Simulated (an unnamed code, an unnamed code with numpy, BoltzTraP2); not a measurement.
**CdS (Greenockite): gap and masses at several levels of theory**

Aim: how much do the gap and the masses of CdS (Greenockite) depend on the level of theory, and what does each level cost?

Calculated with the unnamed code; DFT PBE, scalar-relativistic, plane waves, PAW, in the first sound run; inputs show where later runs differ.

Most raw output is cut from this account.

The database entry behind the starting cell differs from later determinations by our own check (about 0.35 % long), so it need not match the best structure at ambient conditions.

## 1. Set-up

The structure is hexagonal, space group P6_3mc (No. 186). The conventional cell has a = 4.150 Å, b = 4.150 Å, c = 6.737 Å, α = 90.00°, β = 90.00°, γ = 120.00°. Nearest to Cd lie 4 S at 2.53 to 2.54 Å. S has 4 Cd at 2.53 to 2.54 Å nearest. Farther neighbours and most contacts between anions are not listed.

## 2. Run at the given cell

The cell keeps its given size, so that the results do not carry the functional's error in volume. The ions relax in it.

input.yaml

```yaml
crystal:
  lattice:
    - [4.15, 0.0, 0.0]
    - [-2.075, 3.594005, 0.0]
    - [0.0, 0.0, 6.737]
  atoms:
    - { symbol: Cd, position: [0.333333, 0.666667, 0.0] }
    - { symbol: Cd, position: [0.666667, 0.333333, 0.5] }
    - { symbol: S, position: [0.333333, 0.666667, 0.375] }
    - { symbol: S, position: [0.666667, 0.333333, 0.875] }
kpoints:
  mp_grid: { grid: [9, 9, 4] }
hamiltonian:
  xc: pbe
scf:
  occupations: { method: gaussian, width: 0.02 }
output:
  forces: true
  stress: true
  eigenvalues: true
  populations: true
relax:
  adjacent_minimum: "off"
  f_tol: 0.001
  max_steps: 60
```

Launch:

```
$ dft run input.yaml --threads 2 --pin off --max-ram 5120MiB --backend cpu --events-out ev --progress --plain --runs-dir out
```

Elapsed: 11 s, on 2 threads of Intel Xeon Platinum 8488C (Sapphire Rapids), shared host; peak memory 0.46 GiB; 21 s of CPU time.

The steps of the relaxation:

```csv
step,energy less that of the first step (eV),largest force component (eV/Å)
1,0.0000,0.0681
2,-0.0008,0.0269
3,-0.0009,0.0006
4,-0.0009,0.0006
```

The run keeps the 12 symmetry operations that it works with, so distortions that break them were not tested.

This step gave:

| Item | Value |
| --- | --- |
| free energy | -18315.6394 eV |
| pressure | 2.068 GPa |
| energy per atom | -4578.9098 eV |
| volume per atom | 25.12 Å³ |
| VBM k | 0, 0, 0 |
| CBM k | 0, 0, 0 |
| gap on the ground-state mesh | 1.200 eV |
| direct gap on the ground-state mesh | 1.200 eV |

The relaxation ends 0.2 meV an atom lower, with a largest force component of 6.3e-4 eV/Å.

## 3. Effective masses

The curvature is taken from levels at small steps around each extremum, in 13 directions and at two step lengths.

input.yaml

```yaml
crystal:
  lattice:
    - [4.1499997542, 0.0, 0.0]
    - [-2.0749998771, 3.5940052129, 0.0]
    - [0.0, 0.0, 6.737]
  atoms:
    - { symbol: Cd, position: [0.3333333333, 0.6666666667, -0.0010301667] }
    - { symbol: Cd, position: [0.6666666667, 0.3333333333, 0.4989698333] }
    - { symbol: S, position: [0.3333333333, 0.6666666667, 0.3760301667] }
    - { symbol: S, position: [0.6666666667, 0.3333333333, 0.8760301667] }
kpoints:
  mp_grid: { grid: [9, 9, 4] }
hamiltonian:
  xc: pbe
scf:
  occupations: { method: gaussian, width: 0.01 }
  n_extra_bands: 10
output:
  eigenvalues: true
  eigenstates:
    kpoints:
      - [0.0, 0.0, 0.0]
      - [0.005283944, -0.002641972, 0.0]
      - [0.0, 0.00457603, 0.0]
      - [0.0, 0.0, 0.008577815]
      - [0.003736312, 0.001367585, 0.0]
      - [0.003736312, -0.005103898, 0.0]
      - [0.003736312, -0.001868156, 0.006065431]
      - [0.003736312, -0.001868156, -0.006065431]
      [... 98 more points cut here ...]
checkpoint:
  read: start.run
  write: ck
  compress: false
  write_wavefunctions: false
  write_every: 100000
```

Wall time 11 s (2 threads); peak memory 0.49 GiB.

This step gave:

- energy per atom: -4578.9099 eV
- gap: 1.200 eV
- least direct gap at the extrema: 1.200 eV

Principal masses from central differences at 0.008 and 0.03 1/Å; none where several bands meet, where no mass tensor could be fitted or where the gap at the point is too small for a parabola. Band extrema:

```csv
band,point,k1,k2,k3,valleys in the zone,degeneracy,E - E_VBM (eV),direct gap there (eV),m1 (m_e),m2 (m_e),m3 (m_e),DOS mass of one valley (m_e),conductivity mass (m_e),non-parabolicity (1/eV)
conduction,Γ,0,0,0,1,1,1.2,1.2,0.124,0.132,0.132,0.129,0.129,-
valence,Γ,0,0,0,1,2,0,1.2,-,-,-,-,-,-
```

The refined gap is 1.200 eV, within a few meV of the value on the ground-state mesh.

## 4. Self-consistent run, PBE with spin–orbit coupling

This step: DFT PBE, spin-orbit coupling, plane waves, PAW (unnamed code).

input.yaml, the sections that differ from step 3:

```yaml
hamiltonian:
  xc: pbe
  pseudopotentials: { kind: paw_fr }
scf:
  occupations: { method: gaussian, width: 0.01 }
output:
  forces: true
  stress: true
  eigenvalues: true
  populations: true
magnetization:
  noncollinear: true
  spin_orbit: true
# crystal, kpoints: as in step 3
# checkpoint: removed
```

Wall time 19 s (2 threads); peak memory 0.82 GiB; 37 s of CPU time.

This step gave:

```yaml
free_energy: -18321.0279 eV
pressure: 2.010 GPa
energy_per_atom: -4580.2570 eV
gap_on_the_ground_state_mesh: 1.186 eV
direct_gap_on_the_ground_state_mesh: 1.186 eV
```

Between step 3 and this run (PBE spin-orbit and other band count) the value for the gap on the ground-state mesh moves from 1.20 eV to 1.19 eV.

## 5. Curvature at the band edges, PBE with spin–orbit coupling

input.yaml, the sections that differ from step 4:

```yaml
scf:
  occupations: { method: gaussian, width: 0.01 }
  n_extra_bands: 20
output:
  eigenvalues: true
  eigenstates:
    kpoints:
      - [0.0, 0.0, 0.0]
      - [0.005283944, -0.002641972, 0.0]
      - [0.0, 0.00457603, 0.0]
      - [0.0, 0.0, 0.008577815]
      - [0.003736312, 0.001367585, 0.0]
      - [0.003736312, -0.005103898, 0.0]
      - [0.003736312, -0.001868156, 0.006065431]
      - [0.003736312, -0.001868156, -0.006065431]
      [... 98 more points cut here ...]
checkpoint:
  read: start.run
  write: ck
  compress: false
  write_wavefunctions: false
  write_every: 100000
# crystal, kpoints, hamiltonian, magnetization: as in step 4
```

Elapsed: 68 s, on 2 threads; peak memory 1 GiB.

Numbers from this step:

* free energy: -18321.0280 eV
* gap: 1.186 eV
* valence splittings: 0.0138, 0.0655 eV below the top, at the valence-band maximum
* least direct gap at the extrema: 1.186 eV

Principal masses from central differences at 0.008 and 0.03 1/Å; none where several bands meet, where no mass tensor could be fitted or where the gap at the point is too small for a parabola; none for the valence maximum, since another band lies close below it and the curvature changes within a few kT or between the two step lengths. Band extrema:

```csv
band,point,k1,k2,k3,valleys in the zone,degeneracy,E - E_VBM (eV),direct gap there (eV),m1 (m_e),m2 (m_e),m3 (m_e),DOS mass of one valley (m_e),conductivity mass (m_e),non-parabolicity (1/eV)
conduction,Γ,0,0,0,1,2,1.186,1.186,0.124,0.132,0.132,0.129,0.129,-
valence,Γ,0,0,0,1,2,0,1.186,-,-,-,-,-,-
```

The gap goes from 1.20 eV at the first level to 1.19 eV, with spin–orbit coupling as the only change.

## 6. Ground state, LDA

This step: DFT LDA, scalar-relativistic, plane waves, PAW (unnamed code).

input.yaml, the sections that differ from step 5:

```yaml
hamiltonian:
  xc: lda
scf:
  occupations: { method: gaussian, width: 0.01 }
output:
  forces: true
  stress: true
  eigenvalues: true
  populations: true
# crystal, kpoints: as in step 5
# magnetization: removed
# checkpoint: removed
```

Run time: 3.7 s. Hardware: 2 threads; peak memory 0.43 GiB.

This step gave:

```
free energy                         : -17977.2419 eV
pressure                            : -3.123 GPa
energy per atom                     : -4494.3105 eV
gap on the ground-state mesh        : 0.9159 eV
direct gap on the ground-state mesh : 0.9159 eV
```

For the gap on the ground-state mesh, step 3 gave 1.20 eV; this run, with LDA and other band count, gives 0.916 eV.

## 7. Effective masses, LDA

The geometry of step 3 again, with the functional changed.

input.yaml, the sections that differ from step 6:

```yaml
scf:
  occupations: { method: gaussian, width: 0.01 }
  n_extra_bands: 10
output:
  eigenvalues: true
  eigenstates:
    kpoints:
      - [0.0, 0.0, 0.0]
      - [0.005283944, -0.002641972, 0.0]
      - [0.0, 0.00457603, 0.0]
      - [0.0, 0.0, 0.008577815]
      - [0.003736312, 0.001367585, 0.0]
      - [0.003736312, -0.005103898, 0.0]
      - [0.003736312, -0.001868156, 0.006065431]
      - [0.003736312, -0.001868156, -0.006065431]
      [... 98 more points cut here ...]
checkpoint:
  read: start.run
  write: ck
  compress: false
  write_wavefunctions: false
  write_every: 100000
# crystal, kpoints, hamiltonian: as in step 6
```

Total energies of two functionals don't compare.

Wall time 11 s (2 threads); peak memory 0.49 GiB.

This step gave:

```
gap                             : 0.9159 eV
least direct gap at the extrema : 0.9159 eV
```

Principal masses from central differences at 0.008 and 0.03 1/Å; none where several bands meet, where no mass tensor could be fitted or where the gap at the point is too small for a parabola. Band extrema:

```csv
band,point,k1,k2,k3,valleys in the zone,degeneracy,E - E_VBM (eV),direct gap there (eV),m1 (m_e),m2 (m_e),m3 (m_e),DOS mass of one valley (m_e),conductivity mass (m_e),non-parabolicity (1/eV)
conduction,Γ,0,0,0,1,1,0.9159,0.9159,0.0988,0.104,0.104,0.103,0.103,1
valence,Γ,0,0,0,1,2,0,0.9159,-,-,-,-,-,-
```

The gap goes from 1.20 eV at the first level to 0.92 eV.

## 8. The levels side by side

This step: a comparison of the levels above (unnamed code with numpy post-processing).

Conductivity masses. Electrons: from the curvature at the edge. Holes: thermal values at 300 K, over all valleys and branches. CPU times add up the ground-state, band and mass runs of each level on shared hosts; where the first level's ground state is a relaxation, they do not compare like with like.

```csv
level,gap (eV),VBM,CBM,electron conductivity mass (mₑ),hole conductivity mass (mₑ),CPU (s)
"PBE, PAW",1.200,Γ,Γ,0.129,1.29,89
"PBE, spin-orbit coupling, PAW",1.186,Γ,Γ,0.129,1.31,413
"LDA, PAW",0.916,Γ,Γ,0.103,1.25,72
```

## 9. Outcome

| Property | Result |
| --- | --- |
| PBE, PAW | gap 1.20 eV, Γ to Γ, electron conductivity mass 0.129 mₑ |
| PBE, spin-orbit coupling, PAW | gap 1.19 eV, Γ to Γ, electron conductivity mass 0.129 mₑ |
| LDA, PAW | gap 0.92 eV, Γ to Γ, electron conductivity mass 0.103 mₑ |

**Reading.** The electron mass follows the gap, from 0.10 to 0.13 mₑ, so it needs a level that gets the gap right. At the common cell the levels leave pressures from -3.1 to 2.1 GPa; each relaxed on its own would give another gap. Spin–orbit coupling changes the gap by -0.01 eV. The widest gap comes from a level without spin–orbit coupling, which acts on the edges that have heavy-atom p or d character. Every level here is semilocal, and such functionals tend to give gaps that are too small, so their spread is no measure of the error. All levels share one cell, so the differences come from the level of theory, with the cutoffs and files that go with it.

[Launcher and loader lines and one remark on files are left out of these logs.]

[Logs are printed without paths, hosts, clocks, repeated set-up lines and the standing remarks that a program may print on its own settings, such as how far it seeks lower states.]

[Hosts, paths, dates, database ids (printed as entryN), source tags and the programs' standing remarks are cut or masked in the printed files.]
